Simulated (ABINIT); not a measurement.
# GdPd3 (Pm-3m): zone-centre phonons, part 2 of 4

Which modes does GdPd3 (Pm-3m) have at the zone centre?

ABINIT 10.8.3; DFT PBE, scalar-relativistic, plane waves, PseudoDojo norm-conserving, 4f in core pseudopotentials.

So far. Step 3 (Relaxing the cell and atoms): The volume changes by +4.6 % in this run and stands +4.6 % from the first cell. Step 4 (Ground state): The cell stands at -0.59 GPa: the relaxation ran with a smoothed and higher cutoff, and the difference is a stress of the finite basis. The relaxed cell has a = 4.142 Å (conventional setting).

The database entry behind the starting cell differs from later determinations by our own check (about 0.3 % short), so it need not match the best structure at ambient conditions.

In doubt: a PseudoDojo file used here is known to give poor structures and forces, which bears on pressures, cells, forces and phonons.

## (5) Linear response at Γ

At q = 0 one unit cell holds all displacements. The response is solved for single atoms along the cell's directions, and symmetry skips those that follow from others. The crystal is treated as a metal, which screens a static field, so no field response is asked.

Input file dfpt_gamma.abi:

```

# common to the responses
getwfk_filepath "gso_WFK"
kptopt 2
nqpt 1
qpt 0.0 0.0 0.0
asr 0
chneut 0

# displacements
rfphon 1
rfatpol 1 4
rfdir 1 1 1
tolvrs 1.0d-10
prtwf 0

# basis, mesh and filling
ecut 37.0
ngkpt 6 6 6
nshiftk 1
shiftk 0.0 0.0 0.0
istwfk *1
occopt 7
tsmear 0.01
nband 44
nstep 100
diemac 1000000.0
prtebands 0
prtgsr 0
useylm 1

# cell and atoms
acell 7.827025455 7.827025455 7.827025455
rprim 
    1.0 0.0 0.0
    0.0 1.0 0.0
    0.0 0.0 1.0
ntypat 2
znucl 64 46
natom 4
typat 1 2 2 2
xred 
    0.0 0.0 0.0
    0.0 0.5 0.5
    0.5 0.0 0.5
    0.5 0.5 0.0
pp_dirpath "./pseudo"
pseudos "Gd.upf, Pd.upf"
```

Launch:

```
$ OMP_NUM_THREADS=1 mpirun -n 16 abinit dfpt_gamma.abi > dfpt_gamma.log
```

Numbers of over 12 decimals in the logs are rounded to 6 here.

dfpt_gamma.abo, the main output file:

```text
[banners, grids, parts of the stress and lines that vanish by symmetry left out]
- input  file    -> dfpt_gamma.abi
- output file    -> dfpt_gamma.abo
- root for input  files -> dfpt_gammai
- root for output files -> dfpt_gammao

 Symmetries : space group Pm -3 m (#221); Bravais cP (primitive cubic)
================================================================================
 Values of the parameters that define the memory need of the present run (RF).
     intxc =       0      iscf =       7    lmnmax =      25     lnmax =       7
     mgfft =      45  mpssoang =       4    mqgrid =    3001     natom =       4
  nloc_mem =       1    nspden =       1   nspinor =       1    nsppol =       1
      nsym =      48    n1xccc =    2501    ntypat =       2    occopt =       7
   xclevel =       2
-    mband =          44        mffmem =           1         mkmem =           7
-   mkqmem =           7        mk1mem =           7           mpw =        5232
      nfft =       91125          nkpt =         112
- my_mband =          44
================================================================================
================================================================================

--------------------------------------------------------------------------------
------------- Echo of variables that govern the present computation ------------
--------------------------------------------------------------------------------
-
- outvars: echo of selected default values
-   iomode0 =  0 , fftalg0 =312 , wfoptalg0 =  0
-
- outvars: echo of global parameters not present in the input file
-  max_nthreads =    1
-
 -outvars: echo values of preprocessed input variables
 [... echo left out ...]
================================================================================

 chkinp: Checking input parameters for consistency.

[...]
== DATASET  1 ==================================================================
-   mpi_nproc: 16, omp_nthreads: 1 (-1 if OMP is not activated)

--- !DatasetInfo
iteration_state: {dtset: 1, }
dimensions: {natom: 4, nkpt: 112, mband: 44, nsppol: 1, nspinor: 1, nspden: 1, mpw: 5232, }
cutoff_energies: {ecut:  37.0, pawecutdg:  -1.0, }
electrons: {nelect:   6.50000000E+01, charge:   0.00000000E+00, occopt:   7.00000000E+00, tsmear:   1.00000000E-02, }
meta: {optdriver: 1, rfphon: 1, }
...

 mkfilename: getwfk from: gso_WFK

 Real(R)+Recip(G) space primitive vectors, cartesian coordinates (Bohr,Bohr^-1):
 R(1)=  7.8270255  0.0000000  0.0000000  G(1)=  0.1277625  0.0000000  0.0000000
 R(2)=  0.0000000  7.8270255  0.0000000  G(2)=  0.0000000  0.1277625  0.0000000
 R(3)=  0.0000000  0.0000000  7.8270255  G(3)=  0.0000000  0.0000000  0.1277625
 Unit cell volume ucvol=  4.7950180E+02 bohr^3
 Angles (23,13,12)=  9.00000000E+01  9.00000000E+01  9.00000000E+01 degrees
 setup1 : take into account q-point for computing boxcut.

 getcut: wavevector=  0.0000  0.0000  0.0000  ngfft=  45  45  45
         ecut(hartree)=     37.000   => boxcut(ratio)=   2.05300

--- Pseudopotential description ------------------------------------------------
- pspini: atom type   1  psp file is ./pseudo/Gd.upf

- pspini: atom type   2  psp file is ./pseudo/Pd.upf

   6.99742499E+03                                ecore*ucvol(ha*bohr**3)
--------------------------------------------------------------------------------

 ==>  initialize data related to q vector <==

 The list of irreducible perturbations for this q vector is:
    1)    idir= 1    ipert=   1
    2)    idir= 1    ipert=   2
    3)    idir= 2    ipert=   2

[...]
The perturbation idir=   2  ipert=   1 is
 symmetric of a previously calculated perturbation.
 So, its SCF calculation is not needed.

 The perturbation idir=   3  ipert=   1 is
 symmetric of a previously calculated perturbation.
 So, its SCF calculation is not needed.

 The perturbation idir=   3  ipert=   2 is
 symmetric of a previously calculated perturbation.
 So, its SCF calculation is not needed.

 The perturbation idir=   1  ipert=   3 is
 symmetric of a previously calculated perturbation.
 So, its SCF calculation is not needed.

[...]
The perturbation idir=   2  ipert=   4 is
 symmetric of a previously calculated perturbation.
 So, its SCF calculation is not needed.

 The perturbation idir=   3  ipert=   4 is
 symmetric of a previously calculated perturbation.
 So, its SCF calculation is not needed.

--------------------------------------------------------------------------------
 Perturbation wavevector (in red.coord.)   0.000000  0.000000  0.000000
 Perturbation : displacement of atom   1   along direction   1
 Found     8 symmetries that leave the perturbation invariant.

[...]
dfpt_looppert : total number of electrons, from k and k+q
  fully or partially occupied states are    6.500000E+01 and    6.500000E+01.
 Initialisation of the first-order wave-functions :
  ireadwf=   0

--- !BeginCycle
iteration_state: {dtset: 1, }
solver: {iscf: 7, nstep: 100, nline: 4, wfoptalg: 0, }
tolerances: {tolvrs: 1.00E-10, }
...

     iter   2DEtotal(Ha)        deltaE(Ha) residm    vres2
-ETOT  1   15.326941792477     -4.699E+03 4.429E+02 4.798E+03
 ETOT  2   4.030120     -1.130E+01 1.183E+02 1.015E+02
 ETOT  3   3.939265     -9.085E-02 1.450E+00 1.670E+01
 ETOT  4   3.934595     -4.670E-03 1.846E+00 1.937E+00
 ETOT  5   3.934247     -3.483E-04 7.225E-02 9.006E-01
[...]
At SCF step   13       vres2   =  8.43E-12 < tolvrs=  1.00E-10 =>converged.
[...]
Mean square residual over all n,k,spin=   88.850E-08; max=  14.043E-04

 Thirteen components of 2nd-order total energy (hartree) are
 1,2,3: 0th-order hamiltonian combined with 1st-order wavefunctions
     kin0=   7.36921168E+02 eigvalue=   7.33782720E+01  local=  -3.68242378E+02
 4,5,6: 1st-order hamiltonian combined with 1st and 0th-order wfs
 loc psp =  -1.78444190E+03  Hartree=   4.55594519E+02     xc=  -1.10435969E+02
 note that "loc psp" includes a xc core correction that could be resolved
 7,8,9: eventually, occupation + non-local contributions
    edocc=   2.70393357E+02     enl0=   3.65298862E+03   enl1=  -7.63675328E+03
 1-9 gives the relaxation energy (to be shifted if some occ is /=2.0)
   erelax=  -4.71059759E+03
 10,11,12 Non-relaxation  contributions : frozen-wavefunctions and Ewald
 fr.local=   5.62792536E+02 fr.nonlo=   3.82001472E+03  Ewald=   3.17891055E+02
 13,14 Frozen wf xc core corrections (1) and (2)
 frxc 1  =  -1.66675418E+02  frxc 2 =   1.80508546E+02
 Resulting in :
 2DEtotal=    0.3933845996E+01 Ha. Also 2DEtotal=    0.107045402827E+03 eV
    (2DErelax=   -4.7105975910E+03 Ha. 2DEnonrelax=    4.7145314370E+03 Ha)
    (  non-var. 2DEtotal :    3.9338461354E+00 Ha)

[...]
Perturbation wavevector (in red.coord.)   0.000000  0.000000  0.000000
 Perturbation : displacement of atom   2   along direction   1
 Found     8 symmetries that leave the perturbation invariant.

[...]
dfpt_looppert : total number of electrons, from k and k+q
  fully or partially occupied states are    6.500000E+01 and    6.500000E+01.
 Initialisation of the first-order wave-functions :
  ireadwf=   0

--- !BeginCycle
iteration_state: {dtset: 1, }
solver: {iscf: 7, nstep: 100, nline: 4, wfoptalg: 0, }
tolerances: {tolvrs: 1.00E-10, }
...

     iter   2DEtotal(Ha)        deltaE(Ha) residm    vres2
-ETOT  1   66.660595008295     -1.059E+04 9.923E+02 9.233E+03
[...]
At SCF step   14       vres2   =  4.45E-12 < tolvrs=  1.00E-10 =>converged.
[...]
Mean square residual over all n,k,spin=   52.076E-08; max=  72.473E-05

 Thirteen components of 2nd-order total energy (hartree) are
 1,2,3: 0th-order hamiltonian combined with 1st-order wavefunctions
     kin0=   1.16414241E+04 eigvalue=   1.80018517E+02  local=  -6.68444491E+03
 4,5,6: 1st-order hamiltonian combined with 1st and 0th-order wfs
 loc psp =  -1.26178037E+04  Hartree=   3.74498049E+03     xc=  -5.74117426E+02
 note that "loc psp" includes a xc core correction that could be resolved
 7,8,9: eventually, occupation + non-local contributions
    edocc=   3.07060939E+02     enl0=   2.03526509E+03   enl1=  -8.68256996E+03
 1-9 gives the relaxation energy (to be shifted if some occ is /=2.0)
   erelax=  -1.06501868E+04
 10,11,12 Non-relaxation  contributions : frozen-wavefunctions and Ewald
 fr.local=   5.87275469E+03 fr.nonlo=   4.34987532E+03  Ewald=   5.92287669E+02
 13,14 Frozen wf xc core corrections (1) and (2)
 frxc 1  =  -1.17173012E+03  frxc 2 =   1.00985879E+03
 Resulting in :
 2DEtotal=    0.2859506041E+01 Ha. Also 2DEtotal=    0.778111233427E+02 eV
    (2DErelax=   -1.0650186841E+04 Ha. 2DEnonrelax=    1.0653046347E+04 Ha)
    (  non-var. 2DEtotal :    2.8595092526E+00 Ha)

[...]
Perturbation wavevector (in red.coord.)   0.000000  0.000000  0.000000
 Perturbation : displacement of atom   2   along direction   2
 Found     4 symmetries that leave the perturbation invariant.

--------------------------------------------------------------------------------

--------------------------------------------------------------------------------

 dfpt_looppert : total number of electrons, from k and k+q
  fully or partially occupied states are    6.500000E+01 and    6.500000E+01.
 Initialisation of the first-order wave-functions :
  ireadwf=   0

--- !BeginCycle
iteration_state: {dtset: 1, }
solver: {iscf: 7, nstep: 100, nline: 4, wfoptalg: 0, }
tolerances: {tolvrs: 1.00E-10, }
...

     iter   2DEtotal(Ha)        deltaE(Ha) residm    vres2
-ETOT  1   68.739407702477     -1.050E+04 7.129E+02 6.443E+03
[...]
ETOT 13   3.749689     -5.220E-10 1.128E-04 1.177E-09
 ETOT 14   3.749689      1.692E-10 1.836E-04 4.053E-11

 At SCF step   14       vres2   =  4.05E-11 < tolvrs=  1.00E-10 =>converged.
[...]
Mean square residual over all n,k,spin=   88.990E-09; max=  18.357E-05

 Thirteen components of 2nd-order total energy (hartree) are
 1,2,3: 0th-order hamiltonian combined with 1st-order wavefunctions
     kin0=   1.15356115E+04 eigvalue=   1.87432370E+02  local=  -6.61834321E+03
 4,5,6: 1st-order hamiltonian combined with 1st and 0th-order wfs
 loc psp =  -1.26073295E+04  Hartree=   3.74172630E+03     xc=  -5.65313755E+02
 note that "loc psp" includes a xc core correction that could be resolved
 7,8,9: eventually, occupation + non-local contributions
    edocc=   2.76555156E+02     enl0=   2.00241725E+03   enl1=  -8.51284173E+03
 1-9 gives the relaxation energy (to be shifted if some occ is /=2.0)
   erelax=  -1.05600856E+04
 10,11,12 Non-relaxation  contributions : frozen-wavefunctions and Ewald
 fr.local=   6.08720800E+03 fr.nonlo=   4.25025582E+03  Ewald=   3.82987056E+02
 13,14 Frozen wf xc core corrections (1) and (2)
 frxc 1  =  -1.17381511E+03  frxc 2 =   1.01719953E+03
 Resulting in :
 2DEtotal=    0.3749688752E+01 Ha. Also 2DEtotal=    0.102034228935E+03 eV
    (2DErelax=   -1.0560085607E+04 Ha. 2DEnonrelax=    1.0563835296E+04 Ha)
    (  non-var. 2DEtotal :    3.7496876767E+00 Ha)

[...]
---- first-order wavefunction calculations are completed ----

 ==> Compute Derivative Database <==

 [... matrices left out ...]
  Phonon wavevector (reduced coordinates) :  0.00000  0.00000  0.00000
 Phonon energies in Hartree :
  -2.181466E-05 -2.181466E-05 -2.181466E-05  4.732910E-04  4.732910E-04
   4.732910E-04  5.796375E-04  5.796375E-04  5.796375E-04  7.322177E-04
   7.322177E-04  7.322177E-04
 Phonon frequencies in cm-1    :
- -4.787765E+00 -4.787765E+00 -4.787765E+00  1.038754E+02  1.038754E+02
-  1.038754E+02  1.272157E+02  1.272157E+02  1.272157E+02  1.607032E+02
-  1.607032E+02  1.607032E+02

== END DATASET(S) ==============================================================
================================================================================

 -outvars: echo values of variables after computation
            acell      7.8270254550E+00  7.8270254550E+00  7.8270254550E+00 Bohr
           etotal      3.7496887521E+00
            fcart      0.0000000000E+00  0.0000000000E+00  0.0000000000E+00
           strten      0.0000000000E+00  0.0000000000E+00  0.0000000000E+00
================================================================================
```

Wall time 2.4 min (16 MPI ranks of Arm Neoverse V2, shared host).

Numbers from this step:

| Item | Value |
| --- | --- |
| largest acoustic frequency at the zone centre before the sum rule | -4.79 cm⁻¹ |
| highest optical zone-centre mode (no LO-TO term) | 160.7 cm⁻¹ |
| lowest optical zone-centre mode | 103.9 cm⁻¹ |

The acoustic modes at Γ come out as far as 4.8 cm⁻¹ from zero, where they should vanish, a small numerical error.

(Continued in part 3 of 4.)

[Host names and launcher messages were left out of these logs when they were recorded.]

[Logs are printed without paths, hosts, clocks, repeated set-up lines and the standing remarks that a program may print on its own settings, such as how far it seeks lower states.]

[Hosts, paths, dates, database ids (printed as entryN), source tags and the programs' standing remarks are cut or masked in the printed files.]
